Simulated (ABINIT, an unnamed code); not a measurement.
# Do two plane-wave codes agree on CsCdF3 (Pm-3m)?, part 2 of 3

At matched settings, how closely do two programs agree for CsCdF3 (Pm-3m)?

ABINIT 10.8.3 and the unnamed code; LDA and many-body steps on it, plane waves. Known limits of the many-body steps: not at the basis limit; d shell near the gap, gap tends to lie low; no spin-orbit coupling; coarse k mesh.

So far. Step 3 (Screening, 2×2×2 mesh, 84 bands, screening to 114.3 eV): Local fields lower ε∞ by 8 %. On a Γ-centred mesh this coarse the value itself is usually too large, while a short band sum pulls it down. Step 4 (ABINIT, norm-conserving, Godby-Needs plasmon pole): The gap on the mesh goes from 3.08 eV to 6.33 eV, a correction of +3.25 eV.

### Step 6. ABINIT, norm-conserving, contour deformation

This step: G0W0 on LDA, plane waves, norm-conserving pseudopotentials.

Contents of run.abi:

```
acell 3*1.0 Angstrom
rprim 
  4.486810680000 0.000000000000 0.000000000000
  0.000000000000 4.486810680000 0.000000000000
  0.000000000000 0.000000000000 4.486810680000
ntypat 3
znucl 55 48 9
natom 5
typat 1 2 3 3 3
xred 
  0.000000000000 0.000000000000 0.000000000000
  0.500000000000 0.500000000000 0.500000000000
  0.000000000000 0.500000000000 0.500000000000
  0.500000000000 0.000000000000 0.500000000000
  0.500000000000 0.500000000000 0.000000000000
pp_dirpath "pseudos"
pseudos "Cs.upf, Cd.upf, F.upf"
ecut 47
ngkpt 2 2 2
nshiftk 1
shiftk 0 0 0
kptopt 1
chksymbreak 0
istwfk *1
occopt 1
irdwfk 1
optdriver 4
nband 84
gwcalctyp 2
ecutsigx 47
symsigma 1
nkptgw 2
kptgw 
  0.5000000000 0.5000000000 0.5000000000
  0.0000000000 0.0000000000 0.0000000000
bdgw 
  24 28
  23 28
ecuteps 4.2
irdscr 1
indata_prefix "in"
outdata_prefix "out"
tmpdata_prefix "tmp"
```

Launch:

```sh
> OMP_NUM_THREADS=1 mpirun -n 4 abinit run.abi > log
```

The program printed:

```text
.Version 10.8.3 of ABINIT. v10.8.2 released Aug 2026.

 Symmetries : space group Pm -3 m (#221); Bravais cP (primitive cubic)
[... echo of the input left out ...]
== DATASET  1 ==================================================================
-   mpi_nproc: 4, omp_nthreads: 1 (-1 if OMP is not activated)

--- !DatasetInfo
iteration_state: {dtset: 1, }
dimensions: {natom: 5, nkpt: 4, mband: 84, nsppol: 1, nspinor: 1, nspden: 1, mpw: 9448, }
cutoff_energies: {ecut:  47.0, pawecutdg:  -1.0, }
electrons: {nelect:   5.00000000E+01, charge:   0.00000000E+00, occopt:   1.00000000E+00, tsmear:   1.00000000E-02, }

 SIGMA: Calculation of the GW corrections

 Based on a program developped by R.W. Godby, V. Olevano, G. Onida, and L. Reining.
 Incorporated in ABINIT by V. Olevano, G.-M. Rignanese, and M. Torrent.
.Using double precision arithmetic ; gwpc =  8

[... cell and pseudopotentials left out ...]
--------------------------------------------------------------------------------

 ==== K-mesh for the wavefunctions ====
 Number of points in the irreducible wedge :     4
[... list of points left out ...]
 Together with 48 symmetry operations and time-reversal symmetry
 yields     8 points in the full Brillouin Zone.

 ==== Q-mesh for screening function ====
 Number of points in the irreducible wedge :     4
[... list of points left out ...]
 Together with 48 symmetry operations and time-reversal symmetry
 yields     8 points in the full Brillouin Zone.

 vcoul_init : cutoff-mode = AUXILIARY_FUNCTION
 q-points for optical limit:   1
     1)      0.000010    0.000020    0.000030
 setmesh: FFT mesh size selected  =    54x   54x   54
          total number of points  =       157464

 Number of electrons calculated from density =   50.0000; Expected =   50.0000
[...]
number of omega for Sigma on real axis              0
 max omega for Sigma on real axis  [eV]           0.00
 zcut for avoiding poles [eV]                     0.10

 EPSILON^-1 parameters (SCR file):
 dimension of the eps^-1 matrix on file            251
 dimension of the eps^-1 matrix used               251
 number of plane-waves for wavefunctions          9435
 number of bands                                    84
 number of q-points in IBZ                           4
 number of frequencies                              24
 number of real frequencies                         16
 number of imag frequencies                          8

 matrix elements of self-energy operator (all in [eV])

 Perturbative Calculation

--- !SelfEnergy_ee
iteration_state: {dtset: 1, }
kpoint     : [   0.500,    0.500,    0.500, ]
spin       : 1
KS_gap     :    7.032
QP_gap     :    9.962
Delta_QP_KS:    2.930
data: !SigmaeeData |
     Band     E0 <VxcDFT>   SigX SigC(E0)      Z dSigC/dE  Sig(E)    E-E0       E
       24   1.776 -25.210 -31.721   5.087   0.768  -0.301 -26.304  -1.094   0.682
       24   0.000   0.000   0.000   0.000   0.000   0.000   0.000   0.000   0.000
       25   1.776 -25.210 -31.721   5.087   0.768  -0.301 -26.304  -1.094   0.682
[...]
--- !SelfEnergy_ee
iteration_state: {dtset: 1, }
kpoint     : [   0.000,    0.000,    0.000, ]
spin       : 1
KS_gap     :    4.172
QP_gap     :    7.509
Delta_QP_KS:    3.336
data: !SigmaeeData |
     Band     E0 <VxcDFT>   SigX SigC(E0)      Z dSigC/dE  Sig(E)    E-E0       E
[...]
28   9.186  -8.532  -3.718  -2.908   0.848  -0.180  -6.916   1.616  10.801
       28   0.000   0.000   0.000   0.000   0.000   0.000   0.000   0.000   0.000

== END DATASET(S) ==============================================================
================================================================================

 -outvars: echo values of variables after computation  --------
           etotal      0.0000000000E+00
            nband          84
             nkpt           4
          spgroup         221
 [... the other variables as echoed above ...]

 Calculation completed.
```

Hardware: 4 MPI ranks of Arm Neoverse V2, shared host.

Numbers from this step:

```
G0W0 gap on the points computed              : 6.25 eV
starting gap on the mesh                     : 3.083 eV
k of the valence top                         : 0.5, 0.5, 0.5
k of the conduction bottom                   : 0, 0, 0
Z at the valence top                         : 0.768
Z at the conduction bottom                   : 0.837
least direct G0W0 gap on the computed points : 7.509 eV
```

Against G0W0 in ABINIT (2×2×2 mesh, 84 bands, screening to 114.3 eV, Godby-Needs plasmon pole), the gap moves by −0.085 eV.

### Step 7. The unnamed code, norm-conserving, Godby-Needs plasmon pole

This step: unnamed code; G0W0 on LDA, plane waves, norm-conserving pseudopotentials.

Now the one-shot GW correction: screening in the RPA, then the self-energy of the levels asked for.

Contents of input.yaml:

```yaml
crystal:
  lattice:
    - [4.48681068, 0.0, 0.0]
    - [0.0, 4.48681068, 0.0]
    - [0.0, 0.0, 4.48681068]
  atoms:
    - { symbol: Cs, position: [0.0, 0.0, 0.0] }
    - { symbol: Cd, position: [0.5, 0.5, 0.5] }
    - { symbol: F, position: [0.0, 0.5, 0.5] }
    - { symbol: F, position: [0.5, 0.0, 0.5] }
    - { symbol: F, position: [0.5, 0.5, 0.0] }
kpoints:
  mp_grid: { grid: [2, 2, 2] }
hamiltonian:
  xc: lda
  pseudopotentials: { kind: nc, accuracy: standard }
scf:
  occupations: { method: fixed }
gw:
  n_empty_bands: 59
  ecut_chi: 114.29
  qp_bands: [v2, c2]
  qp_kpoints: [[0.5, 0.5, 0.5], [0.0, 0.0, 0.0]]
  screening: { model: godby_needs }
  pair_densities: pseudo
  plasmon_pole_fit_frequency: 27.6271
basis:
  ecutwfc: 1278.94
```

Launch:

```sh
> dft run input.yaml --threads 4 --pin off --max-ram 7372MiB --backend cpu --events-out ev --progress --plain --runs-dir out
```

The program printed:

```text
Warning: basis.ecutwfc = 1278.94 eV is below the records' recommended 1387.780699 eV, and the density's cutoff is lower with it unless basis.ecutrho_ratio is high enough to keep the records' density cutoff: compare with a run at a higher cutoff
Engine: dft, aarch64-unknown-linux-gnu
Pseudopotentials: kind: nc
Pseudopotential: Cs, nc, valence charge 9, recommended cutoff 653.07327 eV (normal), Cs.nc.paw (PseudoDojo's, or run here from an input of PseudoDojo's; its table is named by hamiltonian.pseudopotentials.accuracy)
Pseudopotential: Cd, nc, valence charge 20, recommended cutoff 1387.780699 eV (normal), Cd.nc.paw (PseudoDojo's, or run here from an input of PseudoDojo's; its table is named by hamiltonian.pseudopotentials.accuracy)
Pseudopotential: F, nc, valence charge 7, recommended cutoff 1142.878222 eV (normal), F.nc.paw (PseudoDojo's, or run here from an input of PseudoDojo's; its table is named by hamiltonian.pseudopotentials.accuracy)
Functional definition: SPW92
  exchange = slater_x
  correlation = pw_c
Crystal: 5 atoms, lattice volume = 90.326 Å³
Basis set: ecut = 1278.94 eV, 9435 PW (Γ)
Bands: 30, of which v1, the nominal top of the filled ones, is band 25 counted from 1 (24 counted from 0)
Symmetry: 48 space group operations
Space group: Pm-3m (ITA 221), of the structure as read, at distance tolerance 4.5e-5 Å
k-points: 4 of 8
Non-local potential: Cs, projectors of the file, l = 0: 2, l = 1: 2, l = 2: 2, l = 3: 2
Non-local potential: Cd, projectors of the file, l = 0: 2, l = 1: 2, l = 2: 2
Non-local potential: F, projectors of the file, l = 0: 2, l = 1: 2, l = 2: 1
Initial density: superposition of atomic densities (chi_scale 0.1, normalization cell, long waves kept (reshape's long-wave potential 0.00 eV rms))
Initial wavefunctions: pseudopotential atomic-orbital guess
Functional: x = slater, c = lda
SCF iter   1: F=—  HF=-7428.709504 eV  |F-HF|=—  |Δ(HF+E_count)|=         —  Δρ=2.09e-1  dr2=3.21e1  ethr=3.10e-3  ⟨swp⟩=5.5  Hψ=540  notcnv=0  defer=9
preconditioner: auto → Resta (q_TF=auto, 2.472 Å⁻¹)  ε∞=4.0  [insulator: Δε(μ)=0.553 eV  Ē_g=14.546 eV  n_scr=26 (ndim 8)  ℏωp=25.3 eV  f_vac=0.014  ε∞_Penn≈4.0]
SCF iter   2: F=—  HF=-7419.932193 eV  |F-HF|=—  |Δ(HF+E_count)|=    8.78e0  Δρ=6.02e-2  dr2=1.87e0  ethr=3.10e-3  ⟨swp⟩=4.0  Hψ=348  notcnv=0  defer=10
SCF iter   3: F=—  HF=-7419.350633 eV  |F-HF|=—  |Δ(HF+E_count)|=   5.82e-1  Δρ=2.03e-2  dr2=3.77e-1  ethr=3.10e-3  ⟨swp⟩=2.2  Hψ=209  notcnv=0  defer=10
SCF iter   4: F=—  HF=-7419.187338 eV  |F-HF|=—  |Δ(HF+E_count)|=   1.63e-1  Δρ=5.92e-3  dr2=5.06e-2  ethr=7.54e-4  ⟨swp⟩=2.8  Hψ=224  notcnv=0  defer=11
SCF iter   5: F=—  HF=-7419.166954 eV  |F-HF|=—  |Δ(HF+E_count)|=   2.04e-2  Δρ=1.59e-3  dr2=3.14e-3  ethr=1.01e-4  ⟨swp⟩=3.0  Hψ=258  notcnv=0  defer=10
SCF iter   6: F=—  HF=-7419.166332 eV  |F-HF|=—  |Δ(HF+E_count)|=   6.22e-4  Δρ=5.56e-4  dr2=1.57e-4  ethr=6.29e-6  ⟨swp⟩=3.2  Hψ=210  notcnv=0  defer=11
SCF iter   7: F=—  HF=-7419.166281 eV  |F-HF|=—  |Δ(HF+E_count)|=   5.11e-5  Δρ=6.61e-5  dr2=6.04e-6  ethr=3.15e-7  ⟨swp⟩=2.5  Hψ=225  notcnv=0  defer=10
SCF iter   8: F=—  HF=-7419.166279 eV  |F-HF|=—  |Δ(HF+E_count)|=   1.86e-6  Δρ=2.03e-5  dr2=4.40e-7  ethr=1.21e-8  ⟨swp⟩=2.0  Hψ=170  notcnv=0  defer=10
SCF iter   9: F=-7419.166279 eV  HF=-7419.166279 eV  |F-HF|=7.72e-9  |Δ(HF+E_count)|=   8.10e-8  Δρ=6.43e-6  dr2=1.82e-8  ethr=2.00e-10  ⟨swp⟩=11.2  Hψ=616  notcnv=0
SCF 1 converged in 9 iterations: F = -7419.166279 eV  dr2 = 1.82e-8
NSCF: frozen V_eff on 4 k-points
G₀W₀ screening: q 1/4
[... further progress lines ...]
SCF converged after 9 iterations
Free energy (F): -7419.166279 eV
Harris-Foulkes:  -7419.166279 eV  (|F-HF|=7.72e-9)
Internal energy: -7419.166279 eV  (E = F + TS)
E sigma→0 (E₀):  -7419.166279 eV
Fermi energy:    4.448035 eV
--- Per-component energies (eV) ---
  E_band       = -600.638663
  E_kinetic    = 3131.725745
  E_local      = -7817.409896  (includes V_loc(G=0)·N_el)
  E_nonlocal   = -26.354777
  E_hartree    = 2656.465960
  E_xc         = -1283.643502
  E_vxc        = -1201.540676  (∫ρ·V_xc dr)
  E_ewald      = -4079.949810
  E_smearing   = -0.000000  (= −TS)
  E_closure    = 0.000000  (closes the sum)
  Σ components = -7419.166279   (vs F -7419.166279, Δ=0.00e0)
--- Band table (eV) ---
  k-point 0: bands = [... 21 lower, 3.0051, 3.3643, 3.3643, 3.3643, 7.5311, 11.8631, 11.8631, 13.9841, ... 1 higher]
  k-point 1: bands = [... 21 lower, 2.9801, 2.9801, 3.3355, 3.3355, 9.9799, 11.7856, 12.7157, 14.0837, ... 1 higher]
  k-point 2: bands = [... 21 lower, 3.2244, 3.2244, 3.3969, 4.4463, 10.7413, 13.3553, 13.8779, 13.8779, ... 1 higher]
  k-point 3: bands = [... 21 lower, 3.4705, 3.4705, 4.4480, 4.4480, 11.4835, 11.4835, 11.4835, 12.5374, ... 1 higher]
--- G₀W₀: ω_p = 27.6271 eV, 8 q-points, 59 empty bands' worth ---
  eigenvalues of the whole cell's RPA ε∞ on this k-mesh (on a slab, of 1 + 4πα/V) = 2.7037, 2.7037, 2.7037; static W/v taken at q = 0 is 0.369868
  GN-PPA: 87924/505097 pairs with Re ω̃² < 0 across q-mesh
  bands read: the sum over 84 bands ends inside a degenerate multiplet in 2 slots, whose members it reads at an even weight; the widest, k=0: bands 83 to 85 (counted from 1) at 2/3 each
    ik  band        ε_KS         Σx   Σc(E_QP)       V_xc       Z   E_QP_lin       E_QP  E_QP is
     0    24      3.3643   -29.1211     6.1488   -21.4356  0.7822     1.8081     1.8276  root
     0    25      3.3643   -29.1211     6.1488   -21.4356  0.7822     1.8081     1.8276  root
     0    26      7.5311    -7.3970    -3.4150   -12.7923  0.8603     9.5294     9.5114  root
     0    27     11.8631    -3.7180    -3.2910    -8.5317  0.8766    13.4013    13.3858  root
     3    24      4.4480   -32.1739     5.6258   -25.2042  0.7963     3.0907     3.1041  root
     3    25      4.4480   -32.1739     5.6258   -25.2042  0.7963     3.0907     3.1041  root
     3    26     11.4835    -5.0130    -3.4169   -10.1711  0.8664    13.2383    13.2248  root
     3    27     11.4835    -5.0130    -3.4169   -10.1711  0.8664    13.2383    13.2248  root
```

It took 4.2 s on 4 threads; peak memory 0.66 GiB; 15 s of CPU time.

This step gave:

```
G0W0 gap on the points computed : 6.407 eV
starting gap on the mesh        : 3.083 eV
Z at the valence top            : 0.7963
Z at the conduction bottom      : 0.8603
k of the valence top            : -0.5, -0.5, -0.5
k of the conduction bottom      : 0, 0, 0
gap by the linearised equation  : 6.439 eV
```

Against G0W0 in ABINIT (2×2×2 mesh, 84 bands, screening to 114.3 eV, Godby-Needs plasmon pole), the gap moves by +0.072 eV.

(Part 2 of 3 ends here.)

[Paths, hosts, dates, memory and timing lines, banners, echoed tables and standing remarks are left out of the program output.]

[Logs are printed without paths, hosts, clocks, repeated set-up lines and the standing remarks that a program may print on its own settings, such as how far it seeks lower states.]

[Runs of the session that timed out or met a known fault of the program may be left out.]

[Hosts, paths, dates, database ids (printed as entryN), source tags and the programs' standing remarks are cut or masked in the printed files.]

[G0W0 gaps are taken among the corrected bands and points alone; a level outside them can change the order at an edge.]

[Where the unnamed code stands beside ABINIT at settings called matched, ABINIT's density can come from a denser mesh and the files from another edition; pairs whose starting gaps differed by over 0.03 eV were left out, so agreement reads better than it is.]
